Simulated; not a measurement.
**Charge state +1 of P_i (4-fold void) in ZnP2O6 (C2/c)**

One charge state (+1) of a self-interstitial in ZnP2O6 (C2/c), run in a cell of 72 host atoms with 1 P put in.

Calculated with an electronic-structure code; plane-wave PAW DFT, PBEsol; relaxation and single points of a defect supercell at fixed charge in a uniform background.

### 1. The structure

The cell holds 73 atoms: 8 Zn, 17 P and 48 O. Cell: a = 10.196 Å, b = 9.464 Å, c = 13.214 Å, α = 50.2°, β = 61.9°, γ = 84.4°. It derives from ZnP2O6 (space group C2/c). Nearest the centre at fractional (0.968, 0.282, 0.218): P73 at 0.00 Å, O59 at 2.28 Å, O63 at 2.28 Å, O37 at 2.29 Å, O35 at 2.29 Å, O41 at 2.57 Å, O47 at 2.57 Å, P19 at 2.82 Å. The cell carries charge +1.

The host's dielectric constants go in as inputs: (2.92, 3.00, 2.95) for the electrons alone, principal values (6.01, 7.97, 7.97) with the ions, from a response run on this crystal (DFPT, PBEsol) at that run's own cell.

The cell's shortest repeat is 9.5 Å.

### 2. Relaxation, PBEsol

Each atom starts 0.05 Å or so off its site in a random direction: a symmetric start keeps its symmetry, and would miss off-centre moves and Jahn–Teller distortions. Forces are taken at one point at (¼, ¼, ¼). The cell holds 1 electron fewer than the neutral one, with a uniform background that keeps it neutral on the whole.

The input, qp1.relax/input.yaml:

```yaml
crystal:
  lattice:
    - [-1.57311874, 8.8895514, 4.73855652]
    - [8.20324935, 0.0, 4.72032161]
    - [9.77636809, 8.8895514, -0.01823491]
  atoms:
    - { symbol: Zn, position: [0.18413438, 0.06586562, 0.43413438] }
    - { symbol: Zn, position: [0.18413438, 0.06586562, 0.93413438] }
    - { symbol: Zn, position: [0.68413438, 0.56586562, 0.43413438] }
    - { symbol: Zn, position: [0.68413438, 0.56586562, 0.93413438] }
    - { symbol: Zn, position: [0.31586562, 0.43413438, 0.06586562] }
    - { symbol: Zn, position: [0.31586562, 0.43413438, 0.56586562] }
    - { symbol: Zn, position: [0.81586562, 0.93413438, 0.06586562] }
    - { symbol: Zn, position: [0.81586562, 0.93413438, 0.56586562] }
    - { symbol: P, position: [0.21996011, 0.02428815, 0.18996191] }
    - { symbol: P, position: [0.21996011, 0.02428815, 0.68996191] }
    - { symbol: P, position: [0.71996011, 0.52428815, 0.18996191] }
    - { symbol: P, position: [0.71996011, 0.52428815, 0.68996191] }
    - { symbol: P, position: [0.43996191, 0.81578983, 0.46996011] }
    - { symbol: P, position: [0.43996191, 0.81578983, 0.96996011] }
    - { symbol: P, position: [0.93996191, 0.31578983, 0.46996011] }
    - { symbol: P, position: [0.93996191, 0.31578983, 0.96996011] }
    - { symbol: P, position: [0.28003989, 0.47571185, 0.31003809] }
    - { symbol: P, position: [0.28003989, 0.47571185, 0.81003809] }
    - { symbol: P, position: [0.78003989, 0.97571185, 0.31003809] }
    - { symbol: P, position: [0.78003989, 0.97571185, 0.81003809] }
    - { symbol: P, position: [0.06003809, 0.68421017, 0.03003989] }
    - { symbol: P, position: [0.06003809, 0.68421017, 0.53003989] }
    - { symbol: P, position: [0.56003809, 0.18421017, 0.03003989] }
    - { symbol: P, position: [0.56003809, 0.18421017, 0.53003989] }
    - { symbol: O, position: [0.14922366, 0.04332041, 0.10707652] }
    - { symbol: O, position: [0.14922366, 0.04332041, 0.60707652] }
    - { symbol: O, position: [0.64922366, 0.54332041, 0.10707652] }
    - { symbol: O, position: [0.64922366, 0.54332041, 0.60707652] }
    - { symbol: O, position: [0.35707652, 0.9503794, 0.39922366] }
    - { symbol: O, position: [0.35707652, 0.9503794, 0.89922366] }
    - { symbol: O, position: [0.85707652, 0.4503794, 0.39922366] }
    - { symbol: O, position: [0.85707652, 0.4503794, 0.89922366] }
    - { symbol: O, position: [0.35077634, 0.45667959, 0.39292348] }
    - { symbol: O, position: [0.35077634, 0.45667959, 0.89292348] }
    - { symbol: O, position: [0.85077634, 0.95667959, 0.39292348] }
    - { symbol: O, position: [0.85077634, 0.95667959, 0.89292348] }
    - { symbol: O, position: [0.14292348, 0.5496206, 0.10077634] }
    - { symbol: O, position: [0.14292348, 0.5496206, 0.60077634] }
    - { symbol: O, position: [0.64292348, 0.0496206, 0.10077634] }
    - { symbol: O, position: [0.64292348, 0.0496206, 0.60077634] }
    - { symbol: O, position: [0.19737733, 0.1471282, 0.22947686] }
    - { symbol: O, position: [0.19737733, 0.1471282, 0.72947686] }
    - { symbol: O, position: [0.69737733, 0.6471282, 0.22947686] }
    - { symbol: O, position: [0.69737733, 0.6471282, 0.72947686] }
    - { symbol: O, position: [0.47947686, 0.67601761, 0.44737733] }
    - { symbol: O, position: [0.47947686, 0.67601761, 0.94737733] }
    - { symbol: O, position: [0.97947686, 0.17601761, 0.44737733] }
    - { symbol: O, position: [0.97947686, 0.17601761, 0.94737733] }
    - { symbol: O, position: [0.09663667, 0.44198597, 0.40989305] }
    - { symbol: O, position: [0.09663667, 0.44198597, 0.90989305] }
    - { symbol: O, position: [0.59663667, 0.94198597, 0.40989305] }
    - { symbol: O, position: [0.59663667, 0.94198597, 0.90989305] }
    - { symbol: O, position: [0.15989305, 0.80148431, 0.34663667] }
    - { symbol: O, position: [0.15989305, 0.80148431, 0.84663667] }
    - { symbol: O, position: [0.65989305, 0.30148431, 0.34663667] }
    - { symbol: O, position: [0.65989305, 0.30148431, 0.84663667] }
    - { symbol: O, position: [0.40336333, 0.05801403, 0.09010695] }
    - { symbol: O, position: [0.40336333, 0.05801403, 0.59010695] }
    - { symbol: O, position: [0.90336333, 0.55801403, 0.09010695] }
    - { symbol: O, position: [0.90336333, 0.55801403, 0.59010695] }
    - { symbol: O, position: [0.34010695, 0.69851569, 0.15336333] }
    - { symbol: O, position: [0.34010695, 0.69851569, 0.65336333] }
    - { symbol: O, position: [0.84010695, 0.19851569, 0.15336333] }
    - { symbol: O, position: [0.84010695, 0.19851569, 0.65336333] }
    - { symbol: O, position: [0.02052314, 0.82398239, 0.05262267] }
    - { symbol: O, position: [0.02052314, 0.82398239, 0.55262267] }
    - { symbol: O, position: [0.52052314, 0.32398239, 0.05262267] }
    - { symbol: O, position: [0.52052314, 0.32398239, 0.55262267] }
    - { symbol: O, position: [0.30262267, 0.3528718, 0.27052314] }
    - { symbol: O, position: [0.30262267, 0.3528718, 0.77052314] }
    - { symbol: O, position: [0.80262267, 0.8528718, 0.27052314] }
    - { symbol: O, position: [0.80262267, 0.8528718, 0.77052314] }
    - { symbol: P, position: [0.968488, 0.281512, 0.218488] }
  host:
    repeats: [1, 1, 1]
    atoms:
      - { symbol: Zn, position: [0.18413438, 0.06586562, 0.43413438] }
      - { symbol: Zn, position: [0.18413438, 0.06586562, 0.93413438] }
      # ... 70 more atoms of the perfect host
total_charge: 1
basis:
  ecutwfc: 420
  xc_grid: 2
hamiltonian:
  xc: pbesol
kpoints:
  mp_grid: { grid: [1, 1, 1], shift: [0.25, 0.25, 0.25] }
scf:
  occupations: { method: fixed }
  max_iter: 60
output:
  forces: true
  charged_corrections:
    epsilon: [2.92, 3.0, 2.95]
    static_epsilon: [[6.07, 0.0, -0.33], [0.0, 7.97, 0.0], [-0.33, 0.0, 7.91]]
    defect_position: [0.968488, 0.281512, 0.218488]
relax:
  f_tol: 0.02
  max_steps: 80
  random_displacement: { amplitude: 0.05, seed: 4564 }
checkpoint:
  write: "../qp1.relax.run"
  compress: false
  write_wavefunctions: true
  write_every: 100000
```

Started as:

```console
$ dft run input.yaml --threads 4 --pin off --max-ram 7536MiB --backend cpu --events-out ev --progress --plain --runs-dir out
```

Numbers of over 12 decimals in the logs are rounded to 6 here.

What it wrote:

```text
[... repeated set-up lines and file paths are left out, and long positions are rounded to six places ...]
Engine: dft, aarch64-unknown-linux-gnu
Pseudopotentials: kind: paw
Pseudopotential: Zn, paw, valence charge 12, recommended cutoff 420 eV (normal), Zn.paw
Pseudopotential: P, paw, valence charge 5, recommended cutoff 420 eV (normal), P.paw
Pseudopotential: O, paw, valence charge 6, recommended cutoff 420 eV (normal), O.paw
Functional definition: PBEsol
  exchange = pbesol_x
  correlation = pbesol_c
Crystal: 73 atoms, lattice volume = 823.122 Å³
Basis set: ecut = 420 eV, 16069 PW (Γ), exchange–correlation on 144×128×180 points (8 copies of the dense FFT grid, shifted against one another)
Bands: 307, of which v1, the nominal top of the filled ones, is band 234 counted from 1 (233 counted from 0)
Symmetry: 1 space group operations
k-points: 1
Non-local potential: Zn, projectors of the file, l = 0: 2, l = 1: 2, l = 2: 3, l = 3: 1
Non-local potential: P, projectors of the file, l = 0: 2, l = 1: 2, l = 2: 2
Non-local potential: O, projectors of the file, l = 0: 2, l = 1: 2, l = 2: 1
PAW form: soft (Blöchl's): semilocal exchange-correlation on the pseudo side does not see the compensation charge
PAW frozen core: Zn, regenerated for the run's functional, and the local potential with it (the file was generated under x = pbe(κ = 0.804, μ = 0.219515), c = pbe(β = 0.066725))
PAW frozen core: P, regenerated for the run's functional, and the local potential with it (the file was generated under x = pbe(κ = 0.804, μ = 0.219515), c = pbe(β = 0.066725))
PAW frozen core: O, regenerated for the run's functional, and the local potential with it (the file was generated under x = pbe(κ = 0.804, μ = 0.219515), c = pbe(β = 0.066725))
PAW one-centre angular grid: Zn, 590 points (default); XC on 64 Gauss nodes
PAW one-centre angular grid: P, 110 points (default); XC on 64 Gauss nodes
PAW one-centre angular grid: O, 110 points (default); XC on 64 Gauss nodes
Initial density: superposition of atomic densities (neutral atoms scaled as one to the charged cell's electrons: chi_scale 0, normalization atom), corrected by the library's trained network
Initial wavefunctions: pseudopotential atomic-orbital guess
Functional: x = pbesol(κ = 0.804, μ = 0.123457), c = pbesol(β = 0.046)
SCF iter   1: F=—  HF=-65775.189487 eV  |F-HF|=—  |Δ(HF+E_count)|=         —  Δρ=1.19e-2  dr2=1.20e0  ethr=1.77e-3  ⟨swp⟩=5.0  Hψ=1081  notcnv=0  defer=71
preconditioner: auto → Resta (q_TF=auto, 2.483 Å⁻¹)  ε∞=4.1  [insulator: Δε(μ)=0.753 eV  Ē_g=15.803 eV  n_scr=200 (ndim 8)  ℏωp=28.0 eV  f_vac=0.091  ε∞_Penn≈4.1]
SCF iter   2: F=—  HF=-65774.870414 eV  |F-HF|=—  |Δ(HF+E_count)|=   3.19e-1  Δρ=3.39e-3  dr2=1.32e-1  ethr=2.56e-4  ⟨swp⟩=3.0  Hψ=458  notcnv=0  defer=71
SCF iter   3: F=—  HF=-65774.839356 eV  |F-HF|=—  |Δ(HF+E_count)|=   3.11e-2  Δρ=1.70e-3  dr2=3.56e-2  ethr=2.82e-5  ⟨swp⟩=4.0  Hψ=418  notcnv=0  defer=71
SCF iter   4: F=—  HF=-65774.831863 eV  |F-HF|=—  |Δ(HF+E_count)|=   7.49e-3  Δρ=8.82e-4  dr2=4.89e-3  ethr=7.62e-6  ⟨swp⟩=3.0  Hψ=497  notcnv=0  defer=71
SCF iter   5: F=—  HF=-65774.830747 eV  |F-HF|=—  |Δ(HF+E_count)|=   1.12e-3  Δρ=2.59e-4  dr2=5.82e-4  ethr=1.04e-6  ⟨swp⟩=3.0  Hψ=421  notcnv=0  defer=71
SCF iter   6: F=—  HF=-65774.830682 eV  |F-HF|=—  |Δ(HF+E_count)|=   6.53e-5  Δρ=1.57e-4  dr2=1.70e-4  ethr=1.24e-7  ⟨swp⟩=3.0  Hψ=555  notcnv=0  defer=71
SCF iter   7: F=—  HF=-65774.830659 eV  |F-HF|=—  |Δ(HF+E_count)|=   2.28e-5  Δρ=4.40e-5  dr2=1.63e-5  ethr=3.63e-8  ⟨swp⟩=2.0  Hψ=424  notcnv=0  defer=71
SCF iter   8: F=-65774.830673 eV  HF=-65774.830674 eV  |F-HF|=2.60e-7  |Δ(HF+E_count)|=   1.44e-5  Δρ=2.25e-5  dr2=4.05e-6  ethr=2.14e-9  ⟨swp⟩=6.0  Hψ=1016  notcnv=0
SCF 1 converged in 8 iterations: F = -65774.830673 eV  dr2 = 4.05e-6
  greatest PAW one-centre occupation: 0.993 electrons in one spin orbital (limit 2), on the Zn atom at site 3 (counted from 0), in its partial waves of l = 2
relax step   1: F+E_penalty+E_count = -65774.83067335 eV  Δ(F+E_penalty+E_count) = +0.000e0 eV  max|allowed force component| = 4.276e0 eV/Å  Δτ_max = 0.0000 Å  (8 SCF iters, dr2 threshold 1.00e-5 eV, accepted)
[... the SCF cycles and remarks between the steps are left out from here to the last step ...]
relax step   2: F+E_penalty+E_count = -65776.50565582 eV  Δ(F+E_penalty+E_count) = -1.675e0 eV  max|allowed force component| = 3.069e0 eV/Å  Δτ_max = 0.0659 Å  (7 SCF iters, dr2 threshold 1.00e-4 eV, accepted)
relax step   3: F+E_penalty+E_count = -65777.63732291 eV  Δ(F+E_penalty+E_count) = -1.132e0 eV  max|allowed force component| = 8.408e-1 eV/Å  Δτ_max = 0.2000 Å  (7 SCF iters, dr2 threshold 1.00e-4 eV, accepted)
relax step   4: F+E_penalty+E_count = -65777.78787009 eV  Δ(F+E_penalty+E_count) = -1.505e-1 eV  max|allowed force component| = 5.966e-1 eV/Å  Δτ_max = 0.2000 Å  (7 SCF iters, dr2 threshold 5.31e-5 eV, accepted)
relax step   5: F+E_penalty+E_count = -65777.92058328 eV  Δ(F+E_penalty+E_count) = -1.327e-1 eV  max|allowed force component| = 6.820e-1 eV/Å  Δτ_max = 0.2000 Å  (7 SCF iters, dr2 threshold 2.67e-5 eV, accepted)
relax step   6: F+E_penalty+E_count = -65778.02504874 eV  Δ(F+E_penalty+E_count) = -1.045e-1 eV  max|allowed force component| = 5.275e-1 eV/Å  Δτ_max = 0.0696 Å  (5 SCF iters, dr2 threshold 1.00e-4 eV, accepted)
relax step   7: F+E_penalty+E_count = -65778.24257705 eV  Δ(F+E_penalty+E_count) = -2.175e-1 eV  max|allowed force component| = 7.597e-1 eV/Å  Δτ_max = 0.1977 Å  (7 SCF iters, dr2 threshold 1.00e-4 eV, accepted)
relax step   8: F+E_penalty+E_count = -65778.36229886 eV  Δ(F+E_penalty+E_count) = -1.197e-1 eV  max|allowed force component| = 4.719e-1 eV/Å  Δτ_max = 0.1437 Å  (6 SCF iters, dr2 threshold 1.00e-4 eV, accepted)
relax step   9: F+E_penalty+E_count = -65778.52366611 eV  Δ(F+E_penalty+E_count) = -1.614e-1 eV  max|allowed force component| = 8.520e-1 eV/Å  Δτ_max = 0.1947 Å  (7 SCF iters, dr2 threshold 8.59e-5 eV, accepted)
relax step  10: F+E_penalty+E_count = -65778.66633281 eV  Δ(F+E_penalty+E_count) = -1.427e-1 eV  max|allowed force component| = 5.622e-1 eV/Å  Δτ_max = 0.1942 Å  (7 SCF iters, dr2 threshold 1.00e-4 eV, accepted)
relax step  11: F+E_penalty+E_count = -65778.77695131 eV  Δ(F+E_penalty+E_count) = -1.106e-1 eV  max|allowed force component| = 9.806e-1 eV/Å  Δτ_max = 0.1888 Å  (7 SCF iters, dr2 threshold 1.00e-4 eV, accepted)
relax step  12: F+E_penalty+E_count = -65779.00113996 eV  Δ(F+E_penalty+E_count) = -2.242e-1 eV  max|allowed force component| = 8.607e-1 eV/Å  Δτ_max = 0.2000 Å  (7 SCF iters, dr2 threshold 1.00e-4 eV, accepted)
relax step  13: F+E_penalty+E_count = -65779.06686140 eV  Δ(F+E_penalty+E_count) = -6.572e-2 eV  max|allowed force component| = 3.750e-1 eV/Å  Δτ_max = 0.0820 Å  (6 SCF iters, dr2 threshold 1.00e-4 eV, accepted)
relax step  14: F+E_penalty+E_count = -65779.03492477 eV  Δ(F+E_penalty+E_count) = +3.194e-2 eV  max|allowed force component| = 9.719e-1 eV/Å  Δτ_max = 0.1933 Å  (7 SCF iters, dr2 threshold 2.67e-5 eV, rejected (line search))
relax step  15: F+E_penalty+E_count = -65779.10997940 eV  Δ(F+E_penalty+E_count) = -4.312e-2 eV  max|allowed force component| = 2.250e-1 eV/Å  Δτ_max = 0.0924 Å  (10 SCF iters, accepted)
relax step  16: F+E_penalty+E_count = -65779.12065130 eV  Δ(F+E_penalty+E_count) = -1.067e-2 eV  max|allowed force component| = 2.969e-1 eV/Å  Δτ_max = 0.1000 Å  (7 SCF iters, dr2 threshold 9.61e-6 eV, accepted)
relax step  17: F+E_penalty+E_count = -65779.13197411 eV  Δ(F+E_penalty+E_count) = -1.132e-2 eV  max|allowed force component| = 1.262e-1 eV/Å  Δτ_max = 0.0362 Å  (5 SCF iters, dr2 threshold 3.17e-5 eV, accepted)
relax step  18: F+E_penalty+E_count = -65779.09993857 eV  Δ(F+E_penalty+E_count) = +3.204e-2 eV  max|allowed force component| = 2.677e-1 eV/Å  Δτ_max = 0.1440 Å  (8 SCF iters, dr2 threshold 2.88e-6 eV, rejected (line search))
relax step  19: F+E_penalty+E_count = -65779.13732960 eV  Δ(F+E_penalty+E_count) = -5.355e-3 eV  max|allowed force component| = 6.686e-2 eV/Å  Δτ_max = 0.0385 Å  (10 SCF iters, accepted)
relax step  20: F+E_penalty+E_count = -65779.11986339 eV  Δ(F+E_penalty+E_count) = +1.747e-2 eV  max|allowed force component| = 3.883e-1 eV/Å  Δτ_max = 0.0591 Å  (8 SCF iters, dr2 threshold 8.08e-7 eV, rejected (line search))
relax step  21: F+E_penalty+E_count = -65779.13890341 eV  Δ(F+E_penalty+E_count) = -1.574e-3 eV  max|allowed force component| = 4.779e-2 eV/Å  Δτ_max = 0.0135 Å  (9 SCF iters, accepted)
relax step  22: F+E_penalty+E_count = -65779.13996702 eV  Δ(F+E_penalty+E_count) = -1.064e-3 eV  max|allowed force component| = 2.778e-2 eV/Å  Δτ_max = 0.0186 Å  (6 SCF iters, dr2 threshold 6.41e-7 eV, accepted)
relax step  23: F+E_penalty+E_count = -65779.13912499 eV  Δ(F+E_penalty+E_count) = +8.420e-4 eV  max|allowed force component| = 5.924e-2 eV/Å  Δτ_max = 0.0113 Å  (7 SCF iters, rejected (line search))
SCF iter   1: F=—  HF=-65779.141062 eV  |F-HF|=—  |Δ(HF+E_count)|=         —  Δρ=8.42e-4  dr2=2.46e-3  ethr=5.94e-6  ⟨swp⟩=6.0  Hψ=619  notcnv=0  defer=71
SCF iter   2: F=—  HF=-65779.140406 eV  |F-HF|=—  |Δ(HF+E_count)|=   6.56e-4  Δρ=4.22e-4  dr2=6.17e-4  ethr=5.25e-7  ⟨swp⟩=2.0  Hψ=424  notcnv=0  defer=71
SCF iter   3: F=—  HF=-65779.140218 eV  |F-HF|=—  |Δ(HF+E_count)|=   1.87e-4  Δρ=9.54e-5  dr2=5.30e-5  ethr=1.32e-7  ⟨swp⟩=3.0  Hψ=427  notcnv=0  defer=71
SCF iter   4: F=—  HF=-65779.140215 eV  |F-HF|=—  |Δ(HF+E_count)|=   3.84e-6  Δρ=3.51e-5  dr2=6.84e-6  ethr=1.13e-8  ⟨swp⟩=3.0  Hψ=539  notcnv=0  defer=71
SCF iter   5: F=—  HF=-65779.140214 eV  |F-HF|=—  |Δ(HF+E_count)|=   3.54e-7  Δρ=1.66e-5  dr2=1.77e-6  ethr=1.46e-9  ⟨swp⟩=3.0  Hψ=406  notcnv=0  defer=71
SCF iter   6: F=—  HF=-65779.140214 eV  |F-HF|=—  |Δ(HF+E_count)|=   3.57e-7  Δρ=4.69e-6  dr2=1.96e-7  ethr=3.79e-10  ⟨swp⟩=3.0  Hψ=471  notcnv=0  defer=71
SCF iter   7: F=-65779.140214 eV  HF=-65779.140214 eV  |F-HF|=1.12e-8  |Δ(HF+E_count)|=   7.86e-8  Δρ=2.02e-6  dr2=3.64e-8  ethr=2.14e-11  ⟨swp⟩=5.0  Hψ=1027  notcnv=0
SCF 24 converged in 7 iterations: F = -65779.140214 eV  dr2 = 3.64e-8
relax step  24: F+E_penalty+E_count = -65779.14021403 eV  Δ(F+E_penalty+E_count) = -2.470e-4 eV  max|allowed force component| = 1.077e-2 eV/Å  Δτ_max = 0.0036 Å  (7 SCF iters, accepted)
NSCF: frozen V_eff on 1 k-points
the band table was solved once a step of the walk had ended and its energy, with any forces and stress, was formed, with the checks that follow a solve (1456 applications of the Hamiltonian). They found nothing against the state; [...]
SCF converged after 7 iterations
Free energy (F): -65779.140214 eV
Harris-Foulkes:  -65779.140214 eV  (|F-HF|=1.12e-8)
Internal energy: -65779.140214 eV  (E = F + TS)
E sigma→0 (E₀):  -65779.140214 eV
Fermi energy:    7.132247 eV
--- Per-component energies (eV) ---
  E_band       = -1037.470646
  E_kinetic    = 10864.523036
  E_local      = -37871.827148  (includes V_loc(G=0)·N_el)
  E_nonlocal   = 7835.788160
  E_hartree    = 14614.982434
  E_xc         = -5629.779832
  E_vxc        = -5953.631730  (∫ρ·V_xc dr)
  E_paw        = -31143.345477  (= ΣΔE_a)
  E_vpaw       = -5142.403282  (= ΣTr[D̂ρ^β])
  E_aug_tail   = 0.116927  (compensation charges beyond the density's cutoff)
  E_ewald      = -24458.454606
  E_core_change = 8.856292  (= ΣΔE_core)
  E_smearing   = -0.000000  (= −TS)
  E_closure    = -0.000000  (closes the sum)
  E_deformation_potential = 13.097534  (in the stress; not in F)
  Σ components = -65779.140214   (vs F -65779.140214, Δ=0.00e0)
--- Forces (eV/Å), atoms counted from 1 ---
  atom   1  Zn    -0.00274405     0.00404570    -0.00039254
  atom   2  Zn     0.00006086    -0.00295320    -0.00178658
  [... 16 atoms left out ...]
  atom  19  P     -0.00645055     0.00008784    -0.00059755
  [... 1 atom left out ...]
  atom  21  P      0.00343961    -0.00249648    -0.00299793
  [... 13 atoms left out ...]
  atom  35  O     -0.00685843    -0.00557373    -0.00489486
  [... 1 atom left out ...]
  atom  37  O     -0.00126463     0.00139511     0.00044026
  [... 3 atoms left out ...]
  atom  41  O      0.00134996     0.00017518     0.00131280
  [... 5 atoms left out ...]
  atom  47  O     -0.00366365    -0.00077673    -0.00194712
  [... 2 atoms left out ...]
  atom  50  O      0.00319613    -0.00102191     0.00138040
  [... 8 atoms left out ...]
  atom  59  O     -0.00029438     0.00116275     0.00036455
  [... 3 atoms left out ...]
  atom  63  O     -0.00011671     0.00563236    -0.00062356
  [... 9 atoms left out ...]
  atom  73  P      0.00090534     0.00019085     0.00546590
  max |Σ_I F_I| component: 8.43e-5 eV/Å
--- Charged-cell corrections in eV (Makov–Payne, q = +1.000 e, ε = [[6.070, 0.000, -0.330], [0.000, 7.970, 0.000], [-0.330, 0.000, 7.910]]) ---
  F (periodic)     = -65779.140214  (uncorrected; the corrections below are reported, never added to it)
  E_corr1          = +0.301573  (monopole, q²α_M/2ε̄L, of the cell on which ε is isotropic)
  F Makov-Payne    = -65778.838641  (F + E_corr1; no measured alignment; for a localised charge, not one spread in a band: unchecked)
  no potential alignment in this run, which stands beside a crystal: run the host's input off dft write-host-input, and read the two finished runs by dft place-levels (neither reads a slab, a wire or a sheet, whose cell leaves a vacuum)
--- Band table (eV) ---
  k-point 0: bands = ["-17.3619", "-17.1458", "-16.9420", "-16.8307", [... 299 left out ...] "15.6114", "15.6543", "15.7480", "15.8240"]
--- Relaxed structure (24 steps of the walk, 20 accepted, 0 SCFs on fresh bases) ---
  F+E_penalty+E_count = -65779.14021403 eV   max|allowed force component| = 1.077e-2 eV/Å
  atoms:
    - { symbol: Zn, position: [0.187483, 0.063826, 0.447870] }
    - { symbol: Zn, position: [0.184600, 0.066466, 0.929331] }
    [... 16 atoms left out ...]
    - { symbol: P, position: [0.768481, 0.983751, 0.280947] }
    [... 1 atom left out ...]
    - { symbol: P, position: [0.063738, 0.681473, 0.034407] }
    [... 13 atoms left out ...]
    - { symbol: O, position: [0.871676, 0.958693, 0.342377] }
    [... 1 atom left out ...]
    - { symbol: O, position: [0.146985, 0.550157, 0.108302] }
    [... 3 atoms left out ...]
    - { symbol: O, position: [0.148763, 0.128342, 0.246793] }
    [... 5 atoms left out ...]
    - { symbol: O, position: [1.012038, 0.200262, 0.442327] }
    [... 2 atoms left out ...]
    - { symbol: O, position: [0.085500, 0.446339, 0.902885] }
    [... 8 atoms left out ...]
    - { symbol: O, position: [0.911103, 0.554514, 0.089788] }
    [... 3 atoms left out ...]
    - { symbol: O, position: [0.817619, 0.205408, 0.135659] }
    [... 9 atoms left out ...]
    - { symbol: P, position: [0.945233, 0.141656, 0.320659] }
```

Run time: 4.9 min. Hardware: 4 threads of Arm Neoverse V1, shared host; peak memory 1.7 GiB; 19 min of CPU time.

(Continued in part 2 of 2.)

[Logs are printed without paths, hosts, clocks, repeated set-up lines and the standing remarks that a program may print on its own settings, such as how far it seeks lower states.]

[Hosts, paths, dates, database ids (printed as entryN), source tags and the programs' standing remarks are cut or masked in the printed files.]

[A defect's name tells the site on which it was built; relaxed atoms can leave that site.]

[For some hosts the program warned that the k-mesh of the response run may be too coarse for force constants and the static dielectric constant; such warnings are not shown here.]
